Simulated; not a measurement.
# Si3N4 (P6_3/m): Lu_Si, q = +1

One charge state (+1) of a substitutional impurity in Si3N4 (P6_3/m), run in a cell of 126 host atoms with 1 Si taken out and 1 Lu put in.

Program: an electronic-structure code. Level of theory: plane-wave PAW DFT, PBEsol; relaxation and single points of a defect supercell at fixed charge in a uniform background. Results are calculated unless marked as measured.

## (1) The structure

The cell holds 126 atoms: 53 Si, 72 N and 1 Lu. Cell: a = 13.206 Å, b = 13.206 Å, c = 8.731 Å, α = 90.0°, β = 90.0°, γ = 120.0°. It derives from Si3N4 (space group P6_3/m). Nearest the centre at fractional (0.353, 0.473, 0.583): Lu44 at 0.00 Å, N62 at 1.73 Å, N113 at 1.74 Å, N71 at 1.74 Å, N67 at 1.74 Å, Si86 at 2.91 Å, Si2 at 2.91 Å, Si56 at 3.00 Å. The cell carries charge +1.

Known beforehand: the electronic dielectric constant, (4.29, 4.29, 4.37), and the static one, (8.29, 8.29, 8.25), from a response run on this crystal (DFPT, PBEsol) at that run's own cell.

The cell's shortest repeat is 8.7 Å.

The run is spin-polarised, with the moment locked to 2 μB.

## (2) Geometry, PBEsol

Each atom starts 0.05 Å or so off its site in a random direction: a symmetric start keeps its symmetry, and would miss off-centre moves and Jahn–Teller distortions. Forces are taken at one point at (¼, ¼, ¼). The cell holds 1 electron fewer than the neutral one, with a uniform background that keeps it neutral on the whole. The moment is locked at 2 μB to get this spin state; other moments, where tried, are runs of their own.

qp1_M2.relax/input.yaml

```yaml
crystal:
  lattice:
    - [11.43668588, 6.60297367, 0.0]
    - [-11.43668588, 6.60297367, 0.0]
    - [0.0, 0.0, 2.91025578]
  atoms:
    - { symbol: Si, position: [0.01950046, 0.80655545, 0.75] }
    - { symbol: Si, position: [0.3528338, 0.47322211, 0.75] }
    - { symbol: Si, position: [0.68616713, 0.13988878, 0.75] }
    - { symbol: Si, position: [0.21294502, 0.01950046, 0.25] }
    - { symbol: Si, position: [0.54627835, 0.68616713, 0.25] }
    - { symbol: Si, position: [0.87961168, 0.3528338, 0.25] }
    - { symbol: Si, position: [0.13988878, 0.45372165, 0.25] }
    - { symbol: Si, position: [0.47322211, 0.12038832, 0.25] }
    - { symbol: Si, position: [0.80655545, 0.78705498, 0.25] }
    - { symbol: Si, position: [0.19344455, 0.21294502, 0.75] }
    - { symbol: Si, position: [0.52677789, 0.87961168, 0.75] }
    - { symbol: Si, position: [0.86011122, 0.54627835, 0.75] }
    - { symbol: Si, position: [0.12038832, 0.6471662, 0.75] }
    - { symbol: Si, position: [0.45372165, 0.31383287, 0.75] }
    - { symbol: Si, position: [0.78705498, 0.98049954, 0.75] }
    - { symbol: Si, position: [0.31383287, 0.86011122, 0.25] }
    - { symbol: Si, position: [0.6471662, 0.52677789, 0.25] }
    - { symbol: Si, position: [0.98049954, 0.19344455, 0.25] }
    - { symbol: "N", position: [0.0, 0.66666667, 0.75] }
    - { symbol: "N", position: [0.33333333, 0.33333333, 0.75] }
    - { symbol: "N", position: [0.66666667, 0.0, 0.75] }
    - { symbol: "N", position: [0.0, 0.33333333, 0.25] }
    - { symbol: "N", position: [0.33333333, 0.0, 0.25] }
    - { symbol: "N", position: [0.66666667, 0.66666667, 0.25] }
    - { symbol: "N", position: [0.21345843, 0.45653274, 0.75] }
    - { symbol: "N", position: [0.54679176, 0.12319941, 0.75] }
    - { symbol: "N", position: [0.8801251, 0.78986608, 0.75] }
    - { symbol: "N", position: [0.09025902, 0.8801251, 0.25] }
    - { symbol: "N", position: [0.42359235, 0.54679176, 0.25] }
    - { symbol: "N", position: [0.75692569, 0.21345843, 0.25] }
    - { symbol: "N", position: [0.12319941, 0.57640765, 0.25] }
    - { symbol: "N", position: [0.45653274, 0.24307431, 0.25] }
    - { symbol: "N", position: [0.78986608, 0.90974098, 0.25] }
    - { symbol: "N", position: [0.21013392, 0.09025902, 0.75] }
    - { symbol: "N", position: [0.54346726, 0.75692569, 0.75] }
    - { symbol: "N", position: [0.87680059, 0.42359235, 0.75] }
    - { symbol: "N", position: [0.1198749, 0.21013392, 0.25] }
    - { symbol: "N", position: [0.45320824, 0.87680059, 0.25] }
    - { symbol: "N", position: [0.78654157, 0.54346726, 0.25] }
    - { symbol: "N", position: [0.24307431, 0.78654157, 0.75] }
    - { symbol: "N", position: [0.57640765, 0.45320824, 0.75] }
    - { symbol: "N", position: [0.90974098, 0.1198749, 0.75] }
  supercell: [1, 1, 3]
  defects: [{ substitution: { at: 43, symbol: Lu } }]
total_charge: 1
basis:
  ecutwfc: 420
  xc_grid: 2
hamiltonian:
  xc: pbesol
  pseudopotentials: { kind: paw, paw: { folder: soft_1 }, xc_functional: pbe }
kpoints:
  mp_grid: { grid: [1, 1, 1], shift: [0.25, 0.25, 0.25] }
magnetization:
  spin_polarized: true
  initial_magnetization: 2
  spin_locking: { lock_magnetization: hard }
scf:
  occupations: { method: fixed }
  max_iter: 60
output:
  forces: true
  charged_corrections: { epsilon: [4.29, 4.29, 4.37], static_epsilon: [8.29, 8.29, 8.25] }
relax:
  f_tol: 0.02
  max_steps: 80
  random_displacement: { amplitude: 0.05, seed: 6703 }
checkpoint:
  write: "../qp1_M2.relax.run"
  compress: false
  write_wavefunctions: true
  write_every: 100000
```

Command:

```bash
> dft run input.yaml --threads 4 --pin off --max-ram 15073MiB --backend cpu --events-out ev --progress --plain --runs-dir out
```

Numbers of over 12 decimals in the logs are rounded to 6 here.

The program printed:

```text
[... repeated set-up lines and file paths are left out, and long positions are rounded to six places ...]
Engine: dft, x86_64-unknown-linux-gnu
Pseudopotentials: kind: paw
Pseudopotential: Si, paw, valence charge 4, recommended cutoff 420 eV (normal), soft_1/Si.paw
Pseudopotential: N, paw, valence charge 5, recommended cutoff 420 eV (normal), soft_1/N.paw
Pseudopotential: Lu, paw, valence charge 25, recommended cutoff 420 eV (normal), soft_1/Lu.paw
Functional definition: PBEsol
  exchange = pbesol_x
  correlation = pbesol_c
Crystal: 126 atoms, lattice volume = 1318.628 Å³
Basis set: ecut = 420 eV, 25805 PW (Γ), exchange–correlation on 180×180×120 points (8 copies of the dense FFT grid, shifted against one another)
Bands: 425, of which v1, the nominal top of the filled ones, is band 298 counted from 1 (297 counted from 0)
Symmetry: 1 space group operations
k-points: 1
Non-local potential: Si, projectors of the file, l = 0: 2, l = 1: 2, l = 2: 1
Non-local potential: N, projectors of the file, l = 0: 2, l = 1: 2, l = 2: 1
Non-local potential: Lu, projectors of the file, l = 0: 3, l = 1: 2, l = 2: 2, l = 3: 3
PAW form: soft (Blöchl's): semilocal exchange-correlation on the pseudo side does not see the compensation charge
PAW frozen core: Si, regenerated for the run's functional, and the local potential with it (the file was generated under x = pbe(κ = 0.804, μ = 0.219515), c = pbe(β = 0.066725))
PAW frozen core: N, regenerated for the run's functional, and the local potential with it (the file was generated under x = pbe(κ = 0.804, μ = 0.219515), c = pbe(β = 0.066725))
PAW frozen core: Lu, regenerated for the run's functional, and the local potential with it (the file was generated under x = pbe(κ = 0.804, μ = 0.219515), c = pbe(β = 0.066725))
PAW one-centre angular grid: Si, 110 points (default); XC on 64 Gauss nodes
PAW one-centre angular grid: N, 110 points (default); XC on 64 Gauss nodes
PAW one-centre angular grid: Lu, 590 points (default); XC on 64 Gauss nodes
Initial density: superposition of atomic densities (chi_scale 0.1, normalization cell, long waves kept (reshape's long-wave potential 0.70 eV rms))
Starting moments: Σ|m| = 2 μB on 126 of 126 sites
Initial wavefunctions: pseudopotential atomic-orbital guess
Functional: x = pbesol(κ = 0.804, μ = 0.123457), c = pbesol(β = 0.046)
SCF iter   1: F=—  HF=-75075.464260 eV  |F-HF|=—  |Δ(HF+E_count)|=         —  Δρ=7.74e-2 (↑7.74e-2 ↓7.58e-2)  dr2=4.46e2  dr2_m=1.93e-1  M=2.000 μB ∫|m|=2.015 μB  β_m=0.30  ethr=3.10e-3  ⟨swp⟩=4.0  Hψ=3366  notcnv=0  defer=248
preconditioner: auto → Resta (q_TF=auto, 2.390 Å⁻¹)  ε∞=3.6  [insulator: Δε(μ)=0.044 eV  Ē_g=15.307 eV  n_scr=294 (ndim 8)  ℏωp=24.8 eV  f_vac=0.010  ε∞_Penn≈3.6]
spin=Collinear: Resta preconditioning applied to the charge; magnetization (m = ρ↑ − ρ↓) channel mixes plain (no charge-response kernel on spin).
SCF iter   2: F=—  HF=-74981.566478 eV  |F-HF|=—  |Δ(HF+E_count)|=    9.39e1  Δρ=4.06e-2 (↑4.06e-2 ↓4.03e-2)  dr2=1.13e2  dr2_m=8.87e-2  M=2.000 μB ∫|m|=2.035 μB  β_m=0.44  ethr=3.10e-3  ⟨swp⟩=3.5  Hψ=1481  notcnv=0  defer=249
SCF iter   3: F=—  HF=-74951.659784 eV  |F-HF|=—  |Δ(HF+E_count)|=    2.99e1  Δρ=2.04e-2 (↑1.66e-2 ↓2.04e-2)  dr2=1.71e1  dr2_m=2.86e-1  M=2.000 μB ∫|m|=2.173 μB  β_m=0.42  ethr=3.10e-3  ⟨swp⟩=5.5  Hψ=2614  notcnv=0  defer=249
SCF iter   4: F=—  HF=-74949.426305 eV  |F-HF|=—  |Δ(HF+E_count)|=    2.23e0  Δρ=2.16e-2 (↑1.03e-2 ↓2.16e-2)  dr2=9.45e0  dr2_m=9.71e-1  M=2.000 μB ∫|m|=2.274 μB  β_m=0.54  ethr=2.86e-3  ⟨swp⟩=5.0  Hψ=1660  notcnv=0  defer=251
SCF iter   5: F=—  HF=-74950.711033 eV  |F-HF|=—  |Δ(HF+E_count)|=    1.28e0  Δρ=1.67e-2 (↑6.57e-3 ↓1.67e-2)  dr2=1.13e1  dr2_m=5.25e-1  M=2.000 μB ∫|m|=2.180 μB  β_m=0.45  ethr=1.59e-3  ⟨swp⟩=3.5  Hψ=1348  notcnv=0  defer=249
SCF iter   6: F=—  HF=-74949.108004 eV  |F-HF|=—  |Δ(HF+E_count)|=    1.60e0  Δρ=1.04e-2 (↑3.63e-3 ↓1.04e-2)  dr2=3.57e0  dr2_m=3.19e-1  M=2.000 μB ∫|m|=2.106 μB  β_m=0.44  ethr=1.59e-3  ⟨swp⟩=2.5  Hψ=1340  notcnv=0  defer=249
SCF iter   7: F=—  HF=-74948.887143 eV  |F-HF|=—  |Δ(HF+E_count)|=   2.21e-1  Δρ=7.40e-3 (↑2.05e-3 ↓7.40e-3)  dr2=1.75e0  dr2_m=1.70e-1  M=2.000 μB ∫|m|=2.142 μB  β_m=0.37  ethr=5.99e-4  ⟨swp⟩=3.0  Hψ=765  notcnv=0  defer=249
SCF iter   8: F=—  HF=-74948.799919 eV  |F-HF|=—  |Δ(HF+E_count)|=   8.72e-2  Δρ=2.15e-3 (↑1.38e-3 ↓2.15e-3)  dr2=1.09e-1  dr2_m=2.34e-2  M=2.000 μB ∫|m|=2.103 μB  β_m=0.55  ethr=2.94e-4  ⟨swp⟩=2.5  Hψ=742  notcnv=0  defer=250
SCF iter   9: F=—  HF=-74948.816940 eV  |F-HF|=—  |Δ(HF+E_count)|=   1.70e-2  Δρ=2.82e-3 (↑9.11e-4 ↓2.82e-3)  dr2=2.81e-1  dr2_m=2.66e-2  M=2.000 μB ∫|m|=2.116 μB  β_m=0.55  ethr=1.82e-5  ⟨swp⟩=4.5  Hψ=1212  notcnv=0  defer=250
SCF iter  10: F=—  HF=-74948.818477 eV  |F-HF|=—  |Δ(HF+E_count)|=   1.54e-3  Δρ=2.46e-3 (↑3.51e-4 ↓2.46e-3)  dr2=1.36e-1  dr2_m=1.77e-2  M=2.000 μB ∫|m|=2.115 μB  β_m=0.54  ethr=1.82e-5  ⟨swp⟩=3.0  Hψ=1209  notcnv=0  defer=250
SCF iter  11: F=—  HF=-74948.814052 eV  |F-HF|=—  |Δ(HF+E_count)|=   4.43e-3  Δρ=5.17e-4 (↑2.11e-4 ↓5.17e-4)  dr2=6.85e-3  dr2_m=7.00e-4  M=2.000 μB ∫|m|=2.124 μB  β_m=0.51  ethr=1.82e-5  ⟨swp⟩=3.0  Hψ=1206  notcnv=0  defer=250
SCF iter  12: F=—  HF=-74948.814312 eV  |F-HF|=—  |Δ(HF+E_count)|=   2.60e-4  Δρ=3.03e-4 (↑1.24e-4 ↓3.03e-4)  dr2=2.68e-3  dr2_m=1.67e-4  M=2.000 μB ∫|m|=2.123 μB  β_m=0.52  ethr=1.15e-6  ⟨swp⟩=2.0  Hψ=1448  notcnv=0  defer=250
SCF iter  13: F=—  HF=-74948.815029 eV  |F-HF|=—  |Δ(HF+E_count)|=   7.17e-4  Δρ=1.97e-4 (↑6.89e-5 ↓1.97e-4)  dr2=1.01e-3  dr2_m=1.14e-4  M=2.000 μB ∫|m|=2.124 μB  β_m=0.56  ethr=4.50e-7  ⟨swp⟩=2.0  Hψ=1201  notcnv=0  defer=250
SCF iter  14: F=—  HF=-74948.815421 eV  |F-HF|=—  |Δ(HF+E_count)|=   3.92e-4  Δρ=1.92e-4 (↑6.37e-5 ↓1.92e-4)  dr2=1.07e-3  dr2_m=8.75e-5  M=2.000 μB ∫|m|=2.124 μB  β_m=0.48  ethr=1.70e-7  ⟨swp⟩=2.0  Hψ=1053  notcnv=0  defer=250
SCF iter  15: F=—  HF=-74948.815605 eV  |F-HF|=—  |Δ(HF+E_count)|=   1.85e-4  Δρ=1.29e-4 (↑2.46e-5 ↓1.29e-4)  dr2=3.74e-4  dr2_m=4.19e-5  M=2.000 μB ∫|m|=2.124 μB  β_m=0.43  ethr=1.70e-7  ⟨swp⟩=2.0  Hψ=791  notcnv=0  defer=250
SCF iter  16: F=—  HF=-74948.815652 eV  |F-HF|=—  |Δ(HF+E_count)|=   4.66e-5  Δρ=3.75e-5 (↑9.95e-6 ↓3.75e-5)  dr2=5.78e-5  dr2_m=4.00e-6  M=2.000 μB ∫|m|=2.124 μB  β_m=0.38  ethr=6.28e-8  ⟨swp⟩=2.0  Hψ=754  notcnv=0  defer=250
SCF iter  17: F=—  HF=-74948.815660 eV  |F-HF|=—  |Δ(HF+E_count)|=   8.36e-6  Δρ=2.26e-5 (↑7.73e-6 ↓2.26e-5)  dr2=1.48e-5  dr2_m=1.71e-6  M=2.000 μB ∫|m|=2.124 μB  β_m=0.40  ethr=9.70e-9  ⟨swp⟩=2.5  Hψ=911  notcnv=0  defer=250
[...]
SCF iter   1: F=—  HF=-74959.942352 eV  |F-HF|=—  |Δ(HF+E_count)|=         —  Δρ=4.58e-4 (↑3.89e-4 ↓4.58e-4)  dr2=1.04e-2  dr2_m=1.82e-4  M=2.000 μB ∫|m|=2.154 μB  β_m=0.30  ethr=3.65e-5  ⟨swp⟩=4.5  Hψ=1484  notcnv=0  defer=250
SCF iter   2: F=—  HF=-74959.940998 eV  |F-HF|=—  |Δ(HF+E_count)|=   1.35e-3  Δρ=4.12e-4 (↑2.36e-4 ↓4.12e-4)  dr2=5.70e-3  dr2_m=3.37e-4  M=2.000 μB ∫|m|=2.155 μB  β_m=0.33  ethr=1.75e-6  ⟨swp⟩=2.0  Hψ=1448  notcnv=0  defer=250
SCF iter   3: F=—  HF=-74959.940625 eV  |F-HF|=—  |Δ(HF+E_count)|=   3.72e-4  Δρ=3.63e-4 (↑1.60e-4 ↓3.63e-4)  dr2=5.89e-3  dr2_m=2.72e-4  M=2.000 μB ∫|m|=2.154 μB  β_m=0.29  ethr=9.57e-7  ⟨swp⟩=2.0  Hψ=1203  notcnv=0  defer=250
SCF iter   4: F=—  HF=-74959.940194 eV  |F-HF|=—  |Δ(HF+E_count)|=   4.31e-4  Δρ=1.08e-4 (↑8.34e-5 ↓1.08e-4)  dr2=3.26e-4  dr2_m=2.08e-5  M=2.000 μB ∫|m|=2.154 μB  β_m=0.36  ethr=9.57e-7  ⟨swp⟩=2.0  Hψ=1147  notcnv=0  defer=250
SCF iter   5: F=—  HF=-74959.940184 eV  |F-HF|=—  |Δ(HF+E_count)|=   1.00e-5  Δρ=6.23e-5 (↑5.07e-5 ↓6.23e-5)  dr2=9.46e-5  dr2_m=5.57e-6  M=2.000 μB ∫|m|=2.154 μB  β_m=0.48  ethr=5.47e-8  ⟨swp⟩=2.0  Hψ=1202  notcnv=0  defer=247
SCF iter   6: F=—  HF=-74959.939683 eV  |F-HF|=—  |Δ(HF+E_count)|=   5.01e-4  Δρ=2.18e-5 (↑1.38e-5 ↓2.18e-5)  dr2=1.48e-5  dr2_m=7.16e-7  M=2.000 μB ∫|m|=2.154 μB  β_m=0.44  ethr=1.59e-8  ⟨swp⟩=2.0  Hψ=1202  notcnv=0  defer=244
SCF iter   7: F=—  HF=-74959.939680 eV  |F-HF|=—  |Δ(HF+E_count)|=   2.44e-6  Δρ=4.97e-6 (↑4.34e-6 ↓4.97e-6)  dr2=8.17e-7  dr2_m=3.85e-8  M=2.000 μB ∫|m|=2.154 μB  β_m=0.46  ethr=2.48e-9  ⟨swp⟩=2.0  Hψ=1202  notcnv=0  defer=244
SCF iter   8: F=—  HF=-74959.939680 eV  |F-HF|=—  |Δ(HF+E_count)|=   4.87e-8  Δρ=3.27e-6 (↑2.64e-6 ↓3.27e-6)  dr2=3.56e-7  dr2_m=2.64e-8  M=2.000 μB ∫|m|=2.154 μB  β_m=0.50  ethr=1.37e-10  ⟨swp⟩=2.0  Hψ=1202  notcnv=0  defer=244
SCF iter   9: F=—  HF=-74959.939680 eV  |F-HF|=—  |Δ(HF+E_count)|=   1.05e-7  Δρ=2.50e-6 (↑1.43e-6 ↓2.50e-6)  dr2=2.06e-7  dr2_m=1.60e-8  M=2.000 μB ∫|m|=2.154 μB  β_m=0.51  ethr=5.98e-11  ⟨swp⟩=2.0  Hψ=1202  notcnv=0  defer=244
iter 10 did not close the SCF: its close was put off for a magnetic moment that had not settled (scf_convergence_deferred on its scf_iter line)
SCF iter  10: F=-74959.939680 eV  HF=-74959.939680 eV  |F-HF|=1.53e-8  |Δ(HF+E_count)|=   4.29e-8  Δρ=1.05e-6 (↑5.93e-7 ↓1.05e-6)  dr2=4.78e-8  dr2_m=2.73e-9  M=2.000 μB ∫|m|=2.154 μB  β_m=0.50  ethr=1.68e-11  ⟨swp⟩=2.0  Hψ=2621  notcnv=0
SCF iter  11: F=-74959.939680 eV  HF=-74959.939680 eV  |F-HF|=2.21e-9  |Δ(HF+E_count)|=   9.08e-9  Δρ=3.79e-7 (↑3.16e-7 ↓3.79e-7)  dr2=6.08e-9  dr2_m=1.21e-10  M=2.000 μB ∫|m|=2.154 μB  ethr=8.01e-12  ⟨swp⟩=2.0  Hψ=2059  notcnv=0
SCF 8 converged in 11 iterations: F = -74959.939680 eV  dr2 = 6.08e-9
relax step   8: F+E_penalty+E_count = -74959.93968036 eV  Δ(F+E_penalty+E_count) = -1.492e-3 eV  max|allowed force component| = 1.382e-2 eV/Å  Δτ_max = 0.0087 Å  (11 SCF iters, accepted)
NSCF: frozen V_eff on 1 k-points
the band table was solved once a step of the walk had ended and its energy, with any forces and stress, was formed, with the checks that follow a solve (4408 applications of the Hamiltonian). They found nothing against the state; [...]
SCF converged after 11 iterations
Stability checked in part: among states of this total moment the steps that led to this state did not find it unstable. No probe was made; neither looks for a lower state of another moment (fixed_total_moment; see scf.lower_state_search)
Magnetization: 2.0000 μB (299.0000 up, 297.0000 down)
Absolute magnetization: 2.1587 μB (∫|ρ↑−ρ↓|, with the PAW one-centre terms)
Spin contamination: 0.0019 ħ² per cell (⟨S²⟩ above its minimum at these occupations)
Per-site moments (μB) at R_I (Å): [(-0.000139699, 0.710753), (-1.0766474320238817e-5, 0.687792), (-8.617844425363709e-5, 0.709591), [... 123 left out ...]
Free energy (F): -74959.939680 eV
Harris-Foulkes:  -74959.939680 eV  (|F-HF|=2.21e-9)
Internal energy: -74959.939680 eV  (E = F + TS)
E sigma→0 (E₀):  -74959.939680 eV
Fermi energy:    8.059192 (↑ 8.059192, ↓ 8.019231) eV
--- Per-component energies (eV) ---
  E_band       = 489.321401
  E_kinetic    = 12337.628465
  E_local      = -27855.034350  (includes V_loc(G=0)·N_el)
  E_nonlocal   = 4338.215081
  E_hartree    = 10662.109681
  E_xc         = -7522.608298
  E_vxc        = -8333.424859  (∫ρ·V_xc dr)
  E_paw        = -42598.185637  (= ΣΔE_a)
  E_vpaw       = -1322.348227  (= ΣTr[D̂ρ^β])
  E_aug_tail   = 0.064650  (compensation charges beyond the density's cutoff)
  E_ewald      = -24327.016988
  E_core_change = 4.887716  (= ΣΔE_core)
  E_smearing   = -0.000000  (= −TS)
  E_closure    = 0.000000  (closes the sum)
  E_deformation_potential = 16.534833  (in the stress; not in F)
  Σ components = -74959.939680   (vs F -74959.939680, Δ=0.00e0)
--- Forces (eV/Å), atoms counted from 1 ---
  atom   1  Si     0.00353327    -0.00274910    -0.00190809
  atom   2  Si    -0.01285507     0.01222064    -0.00948712
  [... 41 atoms left out ...]
  atom  44  Lu     0.01381950    -0.01279122     0.01029573
  [... 2 atoms left out ...]
  atom  47  Si    -0.00082415     0.00276390    -0.00701540
  [... 4 atoms left out ...]
  atom  52  Si     0.00006727     0.00378035     0.00454986
  [... 3 atoms left out ...]
  atom  56  Si    -0.00503524    -0.00471459     0.00896585
  [... 5 atoms left out ...]
  atom  62  N     -0.00936405     0.00804844    -0.00117443
  [... 4 atoms left out ...]
  atom  67  N     -0.00384083     0.00339608     0.00195756
  [... 3 atoms left out ...]
  atom  71  N     -0.00243002     0.00266313    -0.00673877
  [... 14 atoms left out ...]
  atom  86  Si     0.00089268    -0.00925162     0.00570010
  [... 26 atoms left out ...]
  atom 113  N     -0.00258548     0.00427659     0.00171472
  [... 13 atoms left out ...]
  max |Σ_I F_I| component: 5.45e-6 eV/Å
--- Charged-cell corrections in eV (Makov–Payne, q = +1.000 e, ε = [8.290, 8.290, 8.250]) ---
  F (periodic)     = -74959.939680  (uncorrected; the corrections below are reported, never added to it)
  E_corr1          = +0.218289  (monopole, q²α_M/2ε̄L, of the cell on which ε is isotropic)
  F Makov-Payne    = -74959.721391  (F + E_corr1; no measured alignment; for a localised charge, not one spread in a band: unchecked)
  no potential alignment in this run, which stands beside a crystal: run the host's input off dft write-host-input, and read the two finished runs by dft place-levels (neither reads a slab, a wire or a sheet, whose cell leaves a vacuum)
--- Band table (eV) ---
  k-point 0 ↑: bands = ["-45.0604", "-16.2601", "-16.1648", "-16.0772", [... 417 left out ...] "17.3118", "17.3329", "17.3760", "17.3966"]
  k-point 0 ↓: bands = ["-45.0509", "-16.2551", "-16.1535", "-16.0707", [... 417 left out ...] "17.3234", "17.3448", "17.3880", "17.4077"]
--- Relaxed structure (8 steps of the walk, 6 accepted, 0 SCFs on fresh bases) ---
  F+E_penalty+E_count = -74959.93968036 eV   max|allowed force component| = 1.382e-2 eV/Å
  atoms:
    - { symbol: Si, position: [0.019177, 0.805243, 0.247979] }
    - { symbol: Si, position: [0.354139, 0.477916, 0.245209] }
    [... 41 atoms left out ...]
    - { symbol: Lu, position: [0.364061, 0.471618, 0.582310] }
    [... 2 atoms left out ...]
    - { symbol: Si, position: [0.555867, 0.695717, 0.410483] }
    [... 4 atoms left out ...]
    - { symbol: Si, position: [0.184427, 0.197035, 0.583715] }
    [... 3 atoms left out ...]
    - { symbol: Si, position: [0.458728, 0.306652, 0.583831] }
    [... 5 atoms left out ...]
    - { symbol: N, position: [0.327613, 0.299660, 0.584956] }
    [... 4 atoms left out ...]
    - { symbol: N, position: [0.199213, 0.455056, 0.583140] }
    [... 3 atoms left out ...]
    - { symbol: N, position: [0.440737, 0.561036, 0.386546] }
    [... 14 atoms left out ...]
    - { symbol: Si, position: [0.354109, 0.478145, 0.920440] }
    [... 26 atoms left out ...]
    - { symbol: N, position: [0.440222, 0.560712, 0.778638] }
    [... 13 atoms left out ...]
```

It took 8.6 min on 4 threads of Intel Xeon Platinum 8259CL at 2.50GHz (Skylake/Cascade Lake), shared host; peak memory 5.8 GiB.

Relaxation path:

```
step  energy less that of the first step (eV)  largest force component (eV/Å)
   1                                   0.0000                         11.7218
   2                                  -8.1031                          4.3227
   3                                 -11.0320                          0.3678
   4                                 -11.0180                          0.4829
   5                                 -11.1188                          0.0981
   6                                 -11.1133                          0.3011
   7                                 -11.1225                          0.0546
   8                                 -11.1240                          0.0138
```

Relaxation steps 4, 6 were tried and not accepted.

The atoms that moved most (Å, from the sites as typed, ahead of the random displacement, the mean shift of all atoms taken out):

```
atom      dx      dy      dz  length
 N62   0.316  -0.265   0.014   0.413
 N71   0.029   0.202  -0.263   0.333
N113   0.027   0.196   0.250   0.319
 N76   0.025  -0.227  -0.001   0.228
Si52   0.075  -0.170   0.004   0.186
 N67  -0.150  -0.109  -0.001   0.185
Lu44   0.143   0.058  -0.009   0.155
 N35  -0.008   0.142  -0.035   0.147
```

The largest force component ends at 0.0138 eV/Å, within the tolerance of 0.02 eV/Å. The energy fell by 11.12 eV, counted from the randomly displaced start.

Neighbours of Lu44 at the end:

```
atom  distance (Å)
 N71         2.036
N113         2.037
 N62         2.073
 N67         2.076
 N83         2.827
 Si2         2.949
Si86         2.958
Si56         3.005
```

[end of part 1 of 2]

[Logs are printed without paths, hosts, clocks, repeated set-up lines and the standing remarks that a program may print on its own settings, such as how far it seeks lower states.]

[Hosts, paths, dates, database ids (printed as entryN), source tags and the programs' standing remarks are cut or masked in the printed files.]

[A defect's name tells the site on which it was built; relaxed atoms can leave that site.]

[For some hosts the program warned that the k-mesh of the response run may be too coarse for force constants and the static dielectric constant; such warnings are not shown here.]
